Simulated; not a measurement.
Computed results, one entry a study.

## Lattice dynamics of YbAl3 (Pm-3m)

It takes space group Pm-3m (No. 221, cubic). The conventional cell has a = 4.175 Å, b = 4.175 Å, c = 4.175 Å, α = 90.00°, β = 90.00°, γ = 90.00°. Yb has 12 Al at 2.95 Å nearest. Al has 4 Yb at 2.95 Å and 8 Al at 2.95 Å nearest. Farther neighbours are not listed.

```
method                                                  : DFT PBEsol, scalar-relativistic, plane waves, PAW
program                                                 : unnamed code
settings of one run                                     : cutoff 420 eV, 12×12×12 k-mesh, 4×4×4 q-mesh, Methfessel-Paxton occupations, smearing width 0.2 eV
cost                                                    : 4 runs, 22 min in all on 4 threads of Arm Neoverse V2, shared host (the runs of this entry)
notes                                                   : The program’s warnings: eigensolver not converged. With no gap, or one that is small against the smearing, the frequencies hang on the k mesh and the smearing, most of all near Kohn anomalies. The phonon runs are without spin polarisation, although the cell has an odd electron count. The 4f shell is treated without a U, so valence and screening may be off. Spin-orbit coupling is left out, which can matter for the heavy elements here. A phonon run warned that its eigensolver left some bands unconverged in a pass. These are harmonic frequencies at zero temperature: [rest of the remark cut]
space group after relaxation (within 0.01 Å)            : Pm-3m
volume per atom                                         : 18.2 Å³
electronic character                                    : no gap on this mesh
highest optical mode at the zone centre (no LO-TO term) : 268 cm⁻¹
lowest optical zone-centre mode                         : 182 cm⁻¹
lowest mode on the q mesh (acoustic modes at Γ apart)   : 67.8 cm⁻¹
highest frequency on the path or at a solved wavevector : 288 cm⁻¹
zero-point energy per atom                              : 37.1 meV
heat capacity at 300 K                                  : 23.0 J/(mol atoms K)
vibrational entropy at 300 K                            : 29.0 J/(mol atoms K)
Debye temperature (second moment)                       : 391 K
imaginary modes on the 4×4×4 q mesh                     : none
```

The structure is a minimum as far as tested: no mode is imaginary at the 10 irreducible wavevectors of the 4×4×4 mesh, and the softest away from the acoustic zeros lies at 68 cm⁻¹. The optical modes at Γ span 182 to 268 cm⁻¹.

[Logs are printed without paths, hosts, clocks, repeated set-up lines and the standing remarks that a program may print on its own settings, such as how far it seeks lower states.]

[Hosts, paths, dates, database ids (printed as entryN), source tags and the programs' standing remarks are cut or masked in the printed files.]
